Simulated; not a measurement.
# S_P (+1) in a 54-atom cell of BP (F-43m), part 2 of 2

Aim: the structure, spin and electronic states of S_P in BP (F-43m) with charge +1. The model is a cell of 54 host atoms with 1 P taken out and 1 S put in.

Plane-wave PAW DFT, r2SCAN; relaxation and single points of a defect supercell at fixed charge in a uniform background.

So far: Set-up; Relaxing the atoms, r2SCAN.

### 3. Single point on the relaxed structure

Level of this step: plane-wave PAW DFT, r2SCAN; single point of a charged defect supercell on the structure relaxed with r2SCAN; PAW set soft_1.

This run also reports how far each state near the gap is spread.

File qp1.point/input.yaml:

```yaml
crystal:
  checkpoint: "../qp1.relax.run"
  host: checkpoint
total_charge: 1
basis:
  ecutwfc: 500
  xc_grid: 2
hamiltonian:
  xc: r2scan
  pseudopotentials: { kind: paw, paw: { folder: soft_1 } }
kpoints:
  mp_grid: { grid: [2, 2, 2], shift: [0.5, 0.5, 0.5] }
scf:
  occupations: { method: fixed }
  max_iter: 100
output:
  forces: true
  eigenvalues: true
  charged_corrections:
    epsilon: 9.31
    static_epsilon: 9.42
    defect_position: [0.25, 0.583333, 0.583333]
  eigenstates: { localisation: true }
  populations: true
  band_densities: [{ bands: [v1, v1] }, { bands: [c1, c1] }]
  write_density: true
  write_potential: true
  volumetric_format: npy
  elf: true
checkpoint:
  read: "../qp1.relax.run"
  write: "../qp1.point.run"
  compress: false
  write_wavefunctions: false
  write_every: 100000
```

Started as:

```bash
> dft run input.yaml --threads 4 --pin off --max-ram 7536MiB --backend cpu --events-out ev --progress --plain --runs-dir out
```

Numbers of over 12 decimals in the logs are rounded to 6 here.

What it wrote:

```text
[...]
crystal.checkpoint: the structure is that of <dir>, a `relax` run, at its step 4: its result, under r2scan at a charge of 1 e; 54 atoms read, 0 with a starting moment; crystal.structure_sha256 for this input is
[...]
Crystal: 54 atoms, lattice volume = 630.129 Å³
Basis set: ecut = 500 eV, 16049 PW (Γ), exchange–correlation on 144×144×144 points (8 copies of the dense FFT grid, shifted against one another)
Bands: 162, of which v1, the nominal top of the filled ones, is band 108 counted from 1 (107 counted from 0)
Symmetry: 1 space group operations
[...]
k-points: 4 of 8 (time reversal used)
[...]
SCF iter   1: F=—  HF=-24906.101397 eV  |F-HF|=—  |Δ(HF+E_count)|=         —  Δρ=8.24e-7  dr2=3.39e-9  dr2_τ=6.67e-11  ethr=5.00e-12  ⟨swp⟩=3.0  Hψ=1529  notcnv=0
[...]
SCF iter   2: F=-24906.101397 eV  HF=-24906.101397 eV  |F-HF|=5.93e-10  |Δ(HF+E_count)|=  9.39e-10  Δρ=5.06e-7  dr2=1.34e-9  dr2_τ=2.59e-11  ethr=1.57e-12  ⟨swp⟩=7.8  Hψ=3071  notcnv=0
SCF 1 converged in 2 iterations: F = -24906.101397 eV  dr2 = 1.34e-9
[...]
SCF converged after 2 iterations
Free energy (F): -24906.101397 eV
[...]
Internal energy: -24906.101397 eV  (E = F + TS)
E sigma→0 (E₀):  -24906.101397 eV
Fermi energy:    8.976451 eV
[...]
--- Forces (eV/Å), atoms counted from 1 ---
  atom   1  B     -0.00346271    -0.00378271    -0.00177635
  atom   2  P     -0.00069890     0.00345062     0.00567861
  [... 1 atom left out ...]
  atom   4  P      0.00704575    -0.00251850     0.00140285
  [... 1 atom left out ...]
  atom   6  P     -0.00391467     0.00199195     0.00991412
  [... 3 atoms left out ...]
  atom  10  S     -0.01174561     0.00818574    -0.00430577
  [... 6 atoms left out ...]
  atom  17  B      0.00624143    -0.01255568    -0.00646773
  [... 11 atoms left out ...]
  atom  29  B      0.00511472     0.00838477    -0.00060544
  [... 3 atoms left out ...]
  atom  33  B     -0.00163958     0.00257560    -0.00061346
  [... 1 atom left out ...]
  atom  35  B      0.00539805    -0.00062685     0.01209177
  [... 10 atoms left out ...]
  atom  46  P     -0.00759430    -0.00533150     0.00244564
  [... 1 atom left out ...]
  atom  48  P      0.00234818    -0.00080743    -0.00308149
  [... 3 atoms left out ...]
  atom  52  P     -0.00174956    -0.00054490     0.00338811
  [... 2 atoms left out ...]
  max |Σ_I F_I| component: 6.26e-3 eV/Å
--- Charged-cell corrections in eV (Makov–Payne, q = +1.000 e, ε = 9.310 of the electrons, 9.420 with the ions) ---
[...]
E_corr1          = +0.260537  (monopole, q²α_M/2εL)
  F Makov-Payne    = n/a  (the rows are of the electrons' constant alone; dft place-levels tells what screens the charge)
[...]
--- Band table (eV) ---
[...]
[... further k-points left out ...]
--- Löwdin populations: 54 sites ---
  site symbol       q [e]
     0      B      3.6244
     1      P      4.2852
  [... 1 atom left out ...]
     3      P      4.2931
  [... 1 atom left out ...]
     5      P      4.2935
  [... 3 atoms left out ...]
     9      S      5.2567
  [... 6 atoms left out ...]
    16      B      3.5337
  [... 11 atoms left out ...]
    28      B      3.5329
  [... 3 atoms left out ...]
    32      B      3.5333
  [... 1 atom left out ...]
    34      B      3.5337
  [... 10 atoms left out ...]
    45      P      4.2931
  [... 1 atom left out ...]
    47      P      4.2932
  [... 3 atoms left out ...]
    51      P      4.2934
  [... 2 atoms left out ...]
  spilling = 0.008106 (of n_electrons = 216.000000)
--- Band densities, each state counted as filled ---
  window                                       electrons  max residual (eV)  cut levels
  bands: [v1, v1]                               2.000000             3.4e-9           1
  bands: [c1, c1]                               2.000000             1.1e-5           0
```

It took 30 s on 4 threads of Arm Neoverse V1, shared host; peak memory 2.6 GiB; 2 min of CPU time.

States next to the filling edge at the first k-point, on the run's own zero (eigenstates.tsv). The participation number counts the atoms that a state is spread over, of 54; bands count from 0.

```
spin  band  energy (eV)  occupation  participation  largest share on  share
both   102        7.701        2.00           46.6                B5   0.03
both   103        8.024        2.00           51.7               B27   0.03
both   104        8.025        2.00           51.7               B11   0.03
both   105        8.206        2.00           50.9                B9   0.03
both   106        8.976        2.00           51.7                B9   0.03
both   107        8.976        2.00           51.7                B9   0.03
both   108       10.873        0.00           40.9               S10   0.05
both   109       11.017        0.00           49.3               S10   0.05
both   110       11.018        0.00           49.3               S10   0.05
both   111       11.181        0.00           40.6               S10   0.07
both   112       11.383        0.00           48.3               P14   0.03
```

Under r2SCAN at the first k-point of a 2×2×2 shifted mesh, the highest filled state is spread over 52 of 54 atoms, and the lowest empty one, 1.90 eV above it, is spread over 41 of 54 atoms.

Löwdin populations of the atoms near the centre, and their excess over far atoms of the same element, which can also hold differences between inequivalent host sites (the log counts sites from 0):

```
atom  distance from the centre (Å)  electrons  excess
 S10                          0.01      5.257       -
 B17                          1.98      3.534  -0.087
 B29                          1.99      3.533  -0.088
 B33                          2.00      3.533  -0.087
 B35                          2.00      3.534  -0.087
 P46                          3.20      4.293   0.008
 P48                          3.21      4.293   0.008
  P4                          3.21      4.293   0.008
```

Smooth density of the highest filled band in the ac plane at fractional y = 0.583, through the centre, with atoms of P and S within 0.45 Å of it.

Values in units of 1e-2 Å⁻³, 13 rows by 16 columns, each cell a mean:
```
0.1 0.6 1.1 0.6 0.1 0.1 0.3 0.9 0.9 0.1 0.1 0.2 0.6 0.8 0.2 0.0
0.2 0.1 0.2 0.2 0.4 0.3 0.1 0.1 0.2 0.4 0.6 0.1 0.1 0.2 0.2 0.4
0.6 0.1 0.0 0.1 0.6 0.8 0.2 0.0 0.1 0.5 1.1 0.5 0.1 0.0 0.2 0.8
0.6 0.2 0.1 0.0 0.2 0.5 0.5 0.3 0.1 0.1 0.5 0.6 0.3 0.2 0.1 0.3
0.1 0.2 0.5 0.4 0.0 0.1 0.5 0.8 0.7 0.1 0.0 0.3 0.7 0.9 0.3 0.0
0.1 0.0 0.2 0.2 0.2 0.1 0.1 0.3 0.3 0.2 0.2 0.1 0.2 0.4 0.2 0.3
0.6 0.1 0.0 0.1 0.4 0.4 0.1 0.0 0.1 0.7 1.1 0.4 0.0 0.0 0.4 1.1
0.8 0.3 0.1 0.0 0.1 0.3 0.3 0.1 0.1 0.2 0.8 0.7 0.2 0.1 0.1 0.6
0.4 0.9 0.9 0.4 0.0 0.1 0.6 0.8 0.5 0.1 0.1 0.6 0.9 0.8 0.2 0.1
0.1 0.3 0.8 0.5 0.1 0.1 0.1 0.4 0.5 0.1 0.1 0.1 0.5 0.8 0.2 0.1
0.4 0.1 0.1 0.2 0.7 0.6 0.1 0.0 0.1 0.5 0.6 0.2 0.0 0.1 0.3 0.9
0.8 0.2 0.0 0.1 0.5 0.7 0.3 0.1 0.0 0.3 0.7 0.4 0.1 0.0 0.2 0.9
0.6 0.8 0.6 0.2 0.1 0.3 0.7 0.7 0.3 0.1 0.2 0.5 0.5 0.3 0.1 0.2
```
Columns run along a (9.6 Å), rows up along c (9.6 Å). Atoms in or near the plane, at fractional coordinates: P at (0.25, 0.25), S at (0.25, 0.58), P at (0.25, 0.92), P at (0.59, 0.25), P at (0.59, 0.58), P at (0.58, 0.92), P at (0.92, 0.25), P at (0.92, 0.58), P at (0.92, 0.92).

Smooth density of the lowest empty band in the ac plane at fractional y = 0.583, through the centre, with atoms of P and S within 0.45 Å of it.

Ten steps, logarithmic in the rise over the least value, from '_' (0.07 × 1e-2 Å⁻³) to '@' (3.63 × 1e-2 Å⁻³), each cell a mean:
```
::::::----==========----------::----====++++++==--::..
--::::--====::..----::::--====..__----::----++++--__::
++++==++++**++--------::--++**++::------::==++##**--++
******++******==--====----==++++==--------==++****++++
**##******++++==::========--======--------====++++==--
**####****++==--::==++++====--::------==========--::::
++####****++==------++++++==--::::--======--==----::::
++************++==----========----========----==--::::
--++++==**######**==--::::--------======----====--::::
------==##@@##**##**==--==++++::..====------++++::__::
==----==##@@@@%%####++==++****++::====------++**++::--
========++%%@@%%##****++++******====++++==--==++++==--
==========++****++++********++++----++++++==========--
==++++====------==**####****++==::--++++++====----::--
==++++======----++**######****==::::++++++++==--::..::
--============--==++**********++::::==++++====--::....
..::----------::::::::::--==++==::::----------::::....
....::--====::__::::::::--++++--__::--::::::====::__..
--::----++**++----==----==**##**----==------==++++::::
------====++**++==========++****++==++========++++==--
================------============++++++++========--::
==++++====----------======--------++**##**++==----::--
++++++++++==----==========----::--++**####**++==--::--
==++++++++++==--========----==----==++******++++==----
```
Columns run along a (9.6 Å), rows up along c (9.6 Å). Atoms in or near the plane, at fractional coordinates: P at (0.25, 0.25), S at (0.25, 0.58), P at (0.25, 0.92), P at (0.59, 0.25), P at (0.59, 0.58), P at (0.58, 0.92), P at (0.92, 0.25), P at (0.92, 0.58), P at (0.92, 0.92).

Valence density in the ac plane at fractional y = 0.583, through the centre, with atoms of P and S within 0.45 Å of it. It is the smooth field of the valence electrons, not physical close to the nuclei.

Ten even steps from '0' (0.1 e/Å³) to '9' (1.1 e/Å³), each cell a mean:
```
534575366534575366533575366
532355115532355115532355115
421124323421124323421124323
420002466420002466420002466
520000246520000246520000246
431000124431000124431000124
432222223443211223433211223
433456654334444454444444454
433589798433565356433565356
522379359622355115532355125
421137658721124323421124324
420002699720002466420002466
520000256520000246520000246
431000123321000124431000124
433211223332211223433211223
444444454444444454444444454
434575356534565356533575356
532355125532355115532355115
421124324421124323421124323
420002466420002466420002466
520000246520000246520000246
431000124431000124431000124
433211223433211223433211223
444454454444444454444444454
```
Columns run along a (9.6 Å), rows up along c (9.6 Å). Atoms in or near the plane, at fractional coordinates: P at (0.25, 0.25), S at (0.25, 0.58), P at (0.25, 0.92), P at (0.59, 0.25), P at (0.59, 0.58), P at (0.58, 0.92), P at (0.92, 0.25), P at (0.92, 0.58), P at (0.92, 0.92).

From the caveats of place-levels on the r2SCAN run of this state at a 2×2×2 shifted mesh, each cut to its opening words:

- charge +1: it parts from the run at its places by a charge that spreads by about 2.6 Å along one vector (1.4 Å or more is wide), by its potential at epsilon 9.31, taken [...]
- charge +1: its alignment with the host at atomic sites is doubtful: the mean over the far sites moves by -0.1245 eV from their farther parts to their nearer, more than [...]

### 4. What came out

```
charge                                                                 : +1
total moment                                                           : none, the run has no spin polarisation
energy gained in the first finished relaxation of this state as set up : 1.52 eV, from the randomly displaced start
largest displacement from the ideal sites                              : 0.03 Å
neighbours of S10                                                      : B 1.99, B 1.99, B 1.99, B 1.99, P 3.21, P 3.21, P 3.21, P 3.21, P 3.21, P 3.21, P 3.21, P 3.21, P 3.21, P 3.21 Å
move of S10 off its site                                               : 0.00 Å
highest filled state at the first k-point                              : spread over 52 of 54 atoms
lowest empty state at the first k-point                                : 1.90 eV above it, spread over 41 of 54 atoms
```

At charge +1 the cell relaxes by 1.52 eV from its start (a figure that depends in part on that start) in its first finished relaxation; after the last one (r2SCAN) atoms stand up to 0.03 Å from the ideal sites; at the first k-point the highest filled state is spread over 52 of 54 atoms and the lowest empty one lies 1.90 eV above it. place-levels (r2SCAN) holds charge +1 at 0 μB, and puts (+1/0) at 1.39 eV above the valence top, with a gap of 1.41 eV. The energy fell by 1.519 eV from the randomly displaced start; against the sites as typed, B35 ends farthest off, by 0.03 Å, once the mean shift is taken out. Against a neutral run at the same places, place-levels reads the difference in charge as wide (2.61 Å where it is widest against the cell, wide from 1.36 Å); the carrier so read can be that of either run. What this leaves open: r2SCAN makes the gap too small and tends to spread out bound carriers.

[Logs are printed without paths, hosts, clocks, repeated set-up lines and the standing remarks that a program may print on its own settings, such as how far it seeks lower states.]

[Hosts, paths, dates, database ids (printed as entryN), source tags and the programs' standing remarks are cut or masked in the printed files.]

[A defect's name tells the site on which it was built; relaxed atoms can leave that site.]

[For some hosts the program warned that the k-mesh of the response run may be too coarse for force constants and the static dielectric constant; such warnings are not shown here.]
